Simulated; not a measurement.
# Monolayer H-MoTe2, strain -2 %: surface electronic structure, part 2 of 2

Wanted: the bands by layer, the work function or ionisation potential, and valence spectra of monolayer H-MoTe2, strain -2 %. Spin–orbit coupling is left out of the bands unless a step names it.

DFT, PBEsol, plane-wave PAW, scalar-relativistic; PAW set soft_1.

So far, gap on the k-mesh (eV): step 2 (the crystal that the slab is cut from) 0.737.

## Step 4: Layer-resolved bands, DOS and potential

The main run: bands along the zone's path, the projected DOS and the planar potential.

input.yaml reads:

```yaml
crystal:
  lattice:
    - [3.4478360002, 0.0, 0.0]
    - [-1.7239180001, 2.9859135643, 0.0]
    - [0.0, 0.0, 18.6051888]
  atoms:
    - { symbol: Te, position: [0.6666666667, 0.3333333333, 0.5975504644] }
    - { symbol: Mo, position: [0.3333333333, 0.6666666667, 0.5] }
    - { symbol: Te, position: [0.6666666667, 0.3333333333, 0.4024495356] }
kpoints:
  mp_grid: { grid: [12, 12, 1] }
scf:
  occupations: { method: fermi_dirac, width: 0.02 }
  n_extra_bands: 8
hamiltonian:
  xc: pbesol
  pseudopotentials: { kind: paw, paw: { folder: soft_1 }, xc_functional: pbe }
output:
  forces: true
  write_potential: true
  volumetric_format: []
  dos:
    projected: true
    de: 0.05
    e_range: [-30, 12]
    method: { smearing: { sigma: 0.12, scheme: gaussian } }
  eigenstates:
    kpoints:
      - [0.33333333, 0.33333333, 0.0]
      - [0.31666667, 0.31666667, 0.0]
      - [0.3, 0.3, 0.0]
      - [0.28333333, 0.28333333, 0.0]
      - [0.26666667, 0.26666667, 0.0]
      - [0.25, 0.25, 0.0]
      # [... 40 more points ...]
      - [0.36666667, 0.26666667, 0.0]
      - [0.35, 0.3, 0.0]
    e_range: [-8.0, 6.0]
    unfold:
      supercell_matrix: [[1, 0, 0], [0, 1, 0], [0, 0, 1]]
      layers:
        axis: 3
        edges: [0.187456, 0.426837, 0.467751, 0.532249, 0.573163, 0.812544]
```

The run is started by

```
dft run input.yaml --threads 4 --pin off --max-ram 11264MiB --backend cpu --events-out ev --progress --plain --runs-dir out
```

Elapsed: 21 s, on 4 threads of Intel Xeon at 2.50GHz (Skylake/Cascade Lake), shared host; peak memory 0.59 GiB.

This step gave:

```yaml
free_energy: -18701.4734 eV
fermi_energy: 2.398 eV
gap_on_the_k_mesh: 1.271 eV
share_of_occupied_states_in_no_projected_shell: 0.0116 of the occupied states in the window
ionisation_potential_upper_face: 4.888 eV
upper_vacuum_level_less_the_lowest_empty_level_kohn_sham_affinity: 3.683 eV
ionisation_potential_lower_face: 4.888 eV
gap_on_the_path: 1.205 eV
```

A(k,E), total over k along the path and E. Zero: valence-band maximum.

Ten even steps from '_' (0.02 eV⁻¹) to '@' (5.10 eV⁻¹), each cell a mean:
```
..::::..____________..--==--::..____........====----::--::..
______..::::::::----==%%@@%%++----::::::::::--==++--::______
..________________--++==::==++--::______::::::....::______..
::::..________..--++--______::++--====::..________..------::
..::==++++++++++++::__________..--::::--::::::----------::..
--------::..::--..________________::----======--------------
..______..::..____________________________________________..
____________________________________________________________
::::::....______________________________..::::--::::::::::::
______..::--==++++++**######**++==::::--::....::..__________
______..::--::--==++==------==**####++------::..::..________
::::::::..::::..--::==******++::..--====----::::::==--::::::
....____::....::..====------====..____::--------::..::......
::::::--::::--==++::__________..==--____________..::--==::::
====**++====++::__________________--==......::::::::--======
::::..__::--..______________________..++--........____..::::
::....--::--::::__________________..::::::..____________..::
++++++--::______::::..______..::::..__..::::::::::::----++++
____________________..::::::::____________::......::--::____
____________________________________________..::::..________
____________________________________________________________
____________________________________________________________
```
Columns: k along the path (Å⁻¹) from 0 to 2.87; rows upwards: E (eV) from -7.09 to 4.35.

A(k,E), top over k along the path and E. Zero: valence-band maximum.

Values in eV⁻¹, 12 rows by 16 columns, each cell a mean:
```
0.10 0.16 0.19 0.23 0.27 0.47 1.04 0.73 0.32 0.28 0.27 0.32 0.51 0.40 0.21 0.11
0.10 0.03 0.05 0.07 0.26 0.73 0.51 0.70 0.50 0.20 0.19 0.20 0.15 0.24 0.08 0.10
0.22 0.30 0.28 0.37 0.50 0.13 0.03 0.04 0.35 0.42 0.27 0.20 0.14 0.14 0.27 0.22
0.06 0.08 0.16 0.20 0.05 0.02 0.01 0.02 0.03 0.10 0.12 0.05 0.03 0.03 0.04 0.06
0.09 0.10 0.09 0.06 0.05 0.04 0.04 0.04 0.04 0.03 0.07 0.22 0.28 0.19 0.11 0.09
0.03 0.07 0.31 0.45 0.48 0.43 0.34 0.38 0.52 0.50 0.28 0.18 0.18 0.15 0.04 0.03
0.25 0.27 0.22 0.20 0.22 0.32 0.39 0.37 0.19 0.21 0.41 0.40 0.37 0.41 0.37 0.25
0.54 0.64 0.44 0.42 0.32 0.09 0.03 0.05 0.23 0.31 0.07 0.08 0.11 0.23 0.50 0.54
0.37 0.22 0.41 0.28 0.03 0.01 0.01 0.01 0.02 0.15 0.48 0.24 0.17 0.17 0.20 0.36
0.53 0.48 0.23 0.13 0.20 0.18 0.11 0.15 0.19 0.18 0.22 0.38 0.33 0.33 0.42 0.53
0.03 0.03 0.01 0.01 0.01 0.04 0.10 0.07 0.02 0.01 0.01 0.18 0.30 0.29 0.17 0.03
0.01 0.01 0.01 0.00 0.00 0.00 0.01 0.00 0.00 0.00 0.01 0.01 0.02 0.02 0.01 0.01
```
Columns: k along the path (Å⁻¹) from 0 to 2.87; rows upwards: E (eV) from -7.09 to 4.35.

A(k,E), middle over k along the path and E. Zero: valence-band maximum.

Ten even steps from '0' (0.00 eV⁻¹) to '9' (2.01 eV⁻¹), each cell a mean:
```
122100000000000000001134322221
000122221123442111111123321000
100000000232113210002211120001
443000012310001323321000013444
226877654100000032233344565422
554432231000000002335666654455
110012100000000000000000000011
000000000000000000000000000000
554211000000000000001111123455
001233444457775432332112100000
000000134653334676543321200000
111001212379997312221111121111
000011011431113410012222101000
111211124100000132000000111211
123332320000000002200122222211
010011000000000000122111100010
000112220000000001210000000000
111110002210001221011000000111
000000000012221000000100000000
000000000000000000000000000000
000000000000000000000000000000
000000000000000000000000000000
```
Columns: k along the path (Å⁻¹) from 0 to 2.87; rows upwards: E (eV) from -7.09 to 4.35.

Peaks of A(k,E) at the labelled points: for each region the eleven nearest the zero at most, each over 6 % of that point's highest, and the highest may be left out; weight and spread sum the levels within three half widths or 0.3 eV, so near peaks share levels. Peaks of the spectral function, the first 40 of 80 rows:

```tsv
point	weight on	E (eV)	A (1/eV)	weight near the peak	rms spread of levels (eV)
K	total	-4.77	4.129	2	0.085
K	total	-4.63	4.161	2	0.085
K	total	-4.03	3.404	1	0
K	total	-3.17	3.801	2	0.113
K	total	-2.95	3.797	2	0.113
K	total	-1.85	3.26	1	0
K	total	-0.01	3.229	1	0
K	total	1.31	3.372	1	0
K	total	1.77	3.37	1	0
K	total	2.77	3.252	1	0
K	top	-4.77	1.085	0.557	0.085
K	top	-4.63	1.223	0.557	0.085
K	top	-4.03	0.977	0.287	0
K	top	-3.17	1.384	0.621	0.11
K	top	-2.95	0.97	0.621	0.11
K	top	-1.85	0.814	0.25	0
K	top	-0.01	0.291	0.089	0
K	top	1.31	0.153	0.036	0
K	top	1.77	0.728	0.225	0
K	top	2.77	0.342	0.103	0
K	middle	-4.77	0.567	0.221	0.077
K	middle	-4.03	0.523	0.155	0
K	middle	-2.95	1.225	0.405	0.059
K	middle	-1.85	0.763	0.232	0
K	middle	-0.01	2.257	0.704	0
K	middle	1.31	2.054	0.621	0
K	middle	1.77	1.282	0.367	0
K	middle	2.77	2.044	0.634	0
Γ	total	-5.23	3.193	1	0
Γ	total	-2.01	3.574	1	0
Γ	total	-1.59	6.629	2	0
Γ	total	-0.75	8.792	3	0.033
Γ	total	3.43	7.068	4	0.148
Γ	total	3.71	7.203	4	0.148
Γ	total	4.23	3.723	1	0
Γ	top	-5.23	0.688	0.216	0
Γ	top	-2.01	1.035	0.317	0
Γ	top	-1.59	0.458	0.122	0
Γ	top	-0.73	0.966	0.336	0.035
Γ	top	3.43	2.236	1.297	0.148
```

The DOS has structure finer than the step of the table below, so its rows give means over 0.5 eV, whole bins alone (the curve runs from -14.7 to 6.29 eV). Peaks (eV: height): total -3.41: 5.21, -1.21: 4.90, 1.99: 5.53, 2.39: 5.02; Te 5p -3.41: 3.04, -2.81: 2.38, -1.21: 2.54, 3.69: 2.70; Mo 4d -0.71: 2.18, 1.49: 2.70, 1.99: 3.53, 2.39: 2.28; Te 5s -11.71: 1.37, -11.11: 1.79, -10.71: 2.86, -10.41: 2.73; Mo 5s -3.41: 0.223, 4.39: 0.508, 4.99: 0.486, 5.59: 0.268.

* holds the states left over by the projection beside any projected weight of its own. The DOS by E, zero at the valence-band maximum; means over each step; values in states/eV/cell:

```tsv
E (eV)	total	Te 5p	Mo 4d	Te 5s	Mo 5s	Mo 5p*	Te 4d
-13.5	3.8e-5	0	0	2.3e-5	1.5e-5	0	0
-13.0	0.178	0.00281	0.00112	0.108	0.0655	1.5e-4	9.5e-6
-12.5	0.494	0.0198	0.00495	0.312	0.156	0.00141	3.8e-5
-12.0	0.881	0.0466	0.0165	0.678	0.132	0.00697	1.0e-4
-11.5	1.37	0.0951	0.0625	1.10	0.107	0.0126	1.8e-4
-11.0	1.96	0.116	0.152	1.59	0.0877	0.0163	2.8e-4
-10.5	2.78	0.0735	0.323	2.33	0.0374	0.0177	4.2e-4
-10.0	0.332	0.00301	0.0504	0.278	3.5e-4	8.8e-4	2.6e-5
-9.5	0	0	0	0	0	0	0
-9.0	0	0	0	0	0	0	0
-8.5	0	0	0	0	0	0	0
-8.0	0	0	0	0	0	0	0
-7.5	0	0	0	0	0	0	0
-7.0	0	0	0	0	0	0	0
-6.5	0	0	0	0	0	0	0
-6.0	0.0440	0.0323	0.00573	8.5e-4	0.00452	5.5e-4	1.2e-5
-5.5	0.717	0.513	0.108	0.0192	0.0677	0.00973	2.8e-4
-5.0	2.14	1.46	0.451	0.0696	0.127	0.0312	0.00118
-4.5	2.69	1.77	0.741	0.0697	0.0675	0.0417	0.00153
-4.0	0.895	0.610	0.243	0.0226	0.00497	0.0137	4.3e-4
-3.5	3.03	1.80	0.814	0.215	0.138	0.0607	0.00179
-3.0	2.85	1.76	0.876	0.113	0.0514	0.0498	0.00173
-2.5	2.24	1.16	1.01	0.0392	0.0133	0.0276	0.00162
-2.0	2.60	1.43	1.03	0.0717	0.0188	0.0462	0.00166
-1.5	3.52	1.88	1.45	0.104	0.0190	0.0663	0.00176
-1.0	3.21	1.51	1.55	0.0441	0.0218	0.0830	0.00199
-0.5	2.78	1.11	1.58	0.0201	0.0182	0.0534	0.00126
0.0	1.27	0.536	0.679	0.00275	0.0182	0.0293	2.6e-4
0.5	7.6e-4	1.6e-4	5.7e-4	0	1.5e-6	1.8e-5	1.1e-7
1.0	0.313	0.107	0.183	0.00501	0.00549	0.0121	1.6e-4
1.5	3.19	0.902	2.10	0.0372	0.0419	0.104	0.00116
2.0	3.98	1.20	2.48	0.0802	0.0728	0.155	0.00191
2.5	2.64	1.13	1.24	0.106	0.0152	0.142	0.00153
3.0	1.38	0.760	0.469	0.0489	0.00458	0.0921	5.8e-4
3.5	2.72	1.55	0.927	0.0748	2.3e-4	0.174	0.00104
4.0	1.78	0.848	0.639	0.0669	0.0701	0.153	6.4e-4
4.5	1.29	0.135	0.121	0.0279	0.300	0.710	3.8e-4
5.0	1.71	0.0994	0.0476	0.0157	0.325	1.22	4.4e-4
5.5	1.82	0.0793	0.0430	0.0239	0.211	1.47	2.8e-4
6.0	2.47	0.0782	0.0376	0.0237	0.173	2.15	2.6e-4
```

Sums over each group's atoms; a table of it gives point samples, which can step over narrow peaks. Table of DOS of the group by E, zero at the valence-band maximum; 7 of 8 lines; values in states/eV:

```tsv
E (eV)	layer 2: Mo 4d	layer 1: Te 5p	layer 3: Te 5p	layer 1: Te 5s	layer 3: Te 5s	layer 2: Mo 5s	layer 1: Te 4d
-14	0	0	0	0	0	0	0
-13	9.0e-4	0.00101	0.00101	0.0450	0.0450	0.0554	3.8e-6
-12	0.0135	0.0200	0.0200	0.306	0.306	0.118	4.6e-5
-11	0.146	0.0579	0.0579	0.764	0.764	0.0856	1.4e-4
-10	0.0247	4.4e-4	4.4e-4	0.0641	0.0641	1.1e-5	3.7e-6
-9	0	0	0	0	0	0	0
-8	0	0	0	0	0	0	0
-7	0	0	0	0	0	0	0
-6	0.00291	0.00836	0.00836	2.1e-4	2.1e-4	0.00236	2.9e-6
-5	0.450	0.740	0.740	0.0371	0.0371	0.143	6.2e-4
-4	0.170	0.231	0.231	0.00809	0.00809	0.00126	1.5e-4
-3	0.807	0.874	0.874	0.0473	0.0473	0.0397	8.1e-4
-2	0.916	0.666	0.666	0.0291	0.0291	0.0204	7.9e-4
-1	1.30	0.629	0.629	0.0189	0.0189	0.0221	8.2e-4
0	0.631	0.245	0.245	9.2e-4	9.2e-4	0.0158	1.1e-4
1	0.0969	0.0293	0.0293	0.00139	0.00139	0.00288	4.6e-5
2	2.87	0.656	0.656	0.0361	0.0361	0.0943	0.00105
3	0.478	0.439	0.439	0.0234	0.0234	0.00544	3.0e-4
4	0.561	0.356	0.356	0.0302	0.0302	0.0547	2.8e-4
5	0.0535	0.0587	0.0587	0.00788	0.00788	0.386	2.6e-4
6	0.0396	0.0386	0.0386	0.0117	0.0117	0.162	1.2e-4
```

This run's widths, added to any smearing of the DOS itself: Gaussian 0.2 eV, Lorentzian 0.1 eV. The intensity by binding energy, zero at the valence-band maximum; values in % of the maximum within 13 eV:

```tsv
binding energy (eV)	21.2 eV	100 eV	900 eV	1486.7 eV	5414.7 eV
-1	1.02	0.979	1.01	1.00	0.598
0	34.0	29.5	32.3	31.1	16.5
1	76.0	71.1	74.6	73.3	42.4
2	58.3	62.1	60.5	62.1	41.0
3	55.2	69.1	61.8	66.8	50.4
4	18.8	24.7	21.5	23.7	18.6
5	35.3	52.4	43.0	49.0	41.1
6	1.47	2.28	1.84	2.11	1.82
7	0.383	0.617	0.502	0.564	0.495
8	0.239	0.525	0.391	0.453	0.455
9	0.229	0.854	0.565	0.688	0.806
10	2.25	11.9	7.45	9.24	11.6
11	7.61	63.5	37.5	48.3	64.0
12	-	27.6	15.2	20.3	28.5
13	-	5.43	2.91	3.91	5.50
14	-	0.391	0.239	0.302	0.382
```

Maxima picked by a test of local sharpness, so broad peaks and shoulders can be missing; peaks within 0.45 eV of a curve's cut are left out. Valence peaks, by row, the first 40 of 52 rows:

```tsv
photon energy (eV)	binding energy (eV)	height (% of the maximum within 13 eV)	main shell	its share (%)
21.2	10.49	16.3	Mo 4d	91.46
21.2	4.586	53.27	Mo 4d	64.25
21.2	3.386	71.26	Mo 4d	67.88
21.2	2.836	67.38	Mo 4d	72.81
21.2	2.286	66.98	Mo 4d	79.16
21.2	1.286	100	Mo 4d	80.63
21.2	0.7359	95.38	Mo 4d	84.77
21.2	0.2859	77.68	Mo 4d	85.36
100	12.59	15.36	Te 5s	82.52
100	11.69	48.04	Te 5s	88.89
100	11.14	64.5	Te 5s	87.82
100	10.59	100	Te 5s	89.06
100	4.736	71.59	Te 5p	66.85
100	3.386	96.08	Te 5p	57.06
100	2.836	77.99	Te 5p	56.42
100	2.236	67.7	Te 5p	51.07
100	1.686	85.03	Te 5p	54.42
100	1.236	98	Te 5p	47.96
100	0.7359	84.51	Mo 4d	55.6
100	0.2859	67.22	Mo 4d	57.33
900	11.69	26.93	Te 5s	84.71
900	11.09	37.76	Te 5s	80.02
900	10.54	60.98	Te 5s	77.82
900	4.636	61.39	Te 5p	50.36
900	3.386	83.22	Mo 4d	48.19
900	2.836	72.67	Mo 4d	55.97
900	2.286	67.8	Mo 4d	64.83
900	1.236	100	Mo 4d	66.63
900	0.7359	91.51	Mo 4d	73.25
900	0.2859	73.76	Mo 4d	74.53
1487	11.69	35.74	Te 5s	87.21
1487	11.14	48.88	Te 5s	84.58
1487	10.54	76.85	Te 5s	84.36
1487	4.686	68.15	Te 5p	61.83
1487	3.386	91.17	Te 5p	53.56
1487	2.836	76.65	Te 5p	51.13
1487	2.286	68.41	Mo 4d	53.34
1487	1.236	100	Mo 4d	55.32
1487	0.7359	88.4	Mo 4d	62.95
1487	0.2859	70.83	Mo 4d	64.44
```

From the valence-band maximum. Table of planar mean, electrostatic potential by z:

```tsv
z (Å)	planar mean, electrostatic potential (eV)
0.0	4.89
0.5	4.89
1.0	4.89
1.5	4.89
2.0	4.89
2.5	4.89
3.0	4.89
3.5	4.89
4.0	4.88
4.5	4.87
5.0	4.82
5.5	4.63
6.0	3.80
6.5	0.335
7.0	-7.16
7.5	-6.80
8.0	-7.80
8.5	-5.15
9.0	-12.2
9.5	-13.4
10.0	-6.20
10.5	-7.22
11.0	-6.95
11.5	-7.38
12.0	-1.32
12.5	3.45
13.0	4.53
13.5	4.80
14.0	4.87
14.5	4.88
15.0	4.89
15.5	4.89
16.0	4.89
16.5	4.89
17.0	4.89
17.5	4.89
18.0	4.89
```

Shapes are the site's partial DOS without matrix elements, which overweights lines from ligand s bands. The intensity, Mo L-beta2 by emission energy less the core level's binding energy, zero at the valence-band maximum; read off at these points:

```tsv
emission energy less the core level's binding energy (eV)	intensity, Mo L-beta2 (% of the unpolarised maximum)
-14.50	1.70
-14.00	2.01
-13.50	2.45
-13.00	3.14
-12.50	4.23
-12.00	5.97
-11.50	8.43
-11.00	11.0
-10.50	12.0
-10.00	10.0
-9.50	7.60
-9.00	6.40
-8.50	6.18
-8.00	6.64
-7.50	7.71
-7.00	9.57
-6.50	12.7
-6.00	18.1
-5.50	26.6
-5.00	37.6
-4.50	46.8
-4.00	53.9
-3.50	63.9
-3.00	74.7
-2.50	84.0
-2.00	92.2
-1.50	98.8
-1.21	100.0
-1.00	98.7
-0.50	86.9
0.00	64.0
0.50	40.8
1.00	25.8
```

Recipe: projected DOS times atomic cross section and asymmetry factor (unpolarised light, 45° from the beam), occupied states only, Fermi edge at 300 K, a Lorentzian width of 0.1 eV growing by 0 eV per eV of binding energy, and a resolution of 0.2 eV. Each atom is damped by exp[−depth/(λ cos θ)], θ = 0° from the normal, λ from the universal curve. Curves are cut 10 eV under the photon energy, above any shell that the free atom's threshold puts out of reach, or at the lower edge of the window: 11.2 eV at 21.2 eV, 14.7 eV at 100 eV, 14.7 eV at 900 eV, 14.7 eV at 1486.7 eV and 14.7 eV at 5414.7 eV. A star in tables and legends marks shells that hold the states left over by the projection (1.2 % of the filled ones), a stand-in for orbitals that the files don't project on. Matrix elements of the solid and inelastic losses aren't modelled, nor non-dipole terms, which matter above 3 keV.

How the area divides among the shells (%):

```tsv
shell	21.2 eV	100 eV	900 eV	1486.7 eV	5414.7 eV
Te 5s	0.2	28.1	17.6	22.1	38.8
Te 5p	24.0	39.6	30.8	38.0	48.4
Mo 4d	75.7	30.0	50.3	38.4	11.0
```

Cross sections used, in Mb an electron:

```tsv
shell	21.2 eV	100 eV	900 eV	1486.7 eV	5414.7 eV
Te 5s	0.034	0.042	0.0020	8.4e-4	7.4e-5
Te 5p	1.4	0.020	0.0015	6.2e-4	3.9e-5
Mo 4d	5.0	0.021	0.0033	8.4e-4	1.1e-5
```

Regions along c: top from 10.7 to 15.1 Å, middle from 8.7 to 9.9 Å.

States with weight above 0.08 nearest the zero at K of the zone, within the window kept, -5.7 to 4.4 eV (levels that the program groups as degenerate share a row):

```tsv
E (eV)	weight, total	weight, top	weight, middle
-4.78	1.00	0.25	0.16
-4.61	1.00	0.31	0.06
-4.03	1.00	0.29	0.15
-3.17	1.00	0.39	0.03
-2.94	1.00	0.23	0.38
-1.84	1.00	0.25	0.23
0.00	1.00	0.09	0.70
1.31	1.00	0.04	0.62
1.78	1.00	0.23	0.37
2.77	1.00	0.10	0.63
```

States with weight above 0.08 nearest the zero at Γ of the zone, within the window kept, -5.7 to 4.4 eV (levels that the program groups as degenerate share a row):

```tsv
E (eV)	weight, total	weight, top	weight, middle
-5.22	1.00	0.22	0.38
-2.00	1.00	0.32	0.07
-1.58	2.00	0.12	1.33
-0.76	2.00	0.18	0.85
-0.69	1.00	0.16	0.34
3.42	2.00	0.63	0.28
3.72	2.00	0.67	0.41
4.22	1.00	0.30	0.03
```

States with weight above 0.08 nearest the zero at M of the zone, within the window kept, -5.7 to 4.4 eV (levels that the program groups as degenerate share a row):

```tsv
E (eV)	weight, total	weight, top	weight, middle
-3.43	1.00	0.19	0.43
-2.29	1.00	0.16	0.29
-1.80	1.00	0.28	0.19
-0.82	1.00	0.14	0.43
-0.09	1.00	0.30	0.14
1.64	1.00	0.04	0.80
1.89	1.00	0.10	0.56
3.41	1.00	0.20	0.28
3.89	1.00	0.28	0.30
4.09	1.00	0.21	0.38
```

The largest force component on a free atom is 0.078 eV/Å. The relaxation held a dispersion term that this run leaves out, so the two needn't agree; the term doesn't enter the levels.

## Step 5: Results

```
ionisation potential          : 4.89 eV
electron affinity (Kohn–Sham) : 3.68 eV
```

What this shows: The valence top of monolayer H-MoTe2, strain -2 % lies 4.89 eV below the vacuum and the lowest empty level 3.68 eV. The gap on the path is indirect, from K to a point between K and Γ. The scalar-relativistic gap is 0.47 eV wider than in the crystal as given, the usual direction, since the bands that disperse along the stacking narrow in few sheets; relaxation of the sheet may add to it. At 21.2 eV the valence spectrum has its highest listed peaks within 10.8 eV at 0.3 eV (Mo 4d), 0.7 eV (Mo 4d), 1.3 eV (Mo 4d), 2.8 eV (Mo 4d) and 3.4 eV (Mo 4d). At 1486.7 eV the valence spectrum has its highest listed peaks within 13 eV at 0.7 eV (Mo 4d), 1.2 eV (Mo 4d), 2.8 eV (Te 5p), 3.4 eV (Te 5p) and 10.5 eV (Te 5s). The shell named is the one with most of the intensity, cross sections included, not always the one with most states there. In the main run, from 1486.7 eV towards hard X-rays the Te 5s share grows by 17 points, as its cross section falls more slowly with photon energy than those of the shells it gains on. The strain counts from the parent's lattice, not from this functional's own. Where the k-mesh misses a band edge that the path finds, ionisation potential and affinity are moved to the path's edges (step: bands). Spin–orbit coupling is left out, which matters for the heavy atoms here. The affinity uses the Kohn–Sham gap, which is too small, so the true affinity is lower and the true ionisation potential usually higher.

[Logs are printed without paths, hosts, clocks, repeated set-up lines and the standing remarks that a program may print on its own settings, such as how far it seeks lower states.]

[Hosts, paths, dates, database ids (printed as entryN), source tags and the programs' standing remarks are cut or masked in the printed files.]

[Maps of the electrostatic potential energy from the program leave out the sawtooth potential of an applied field or a dipole correction, so their vacuum need not be flat; work functions include it.]
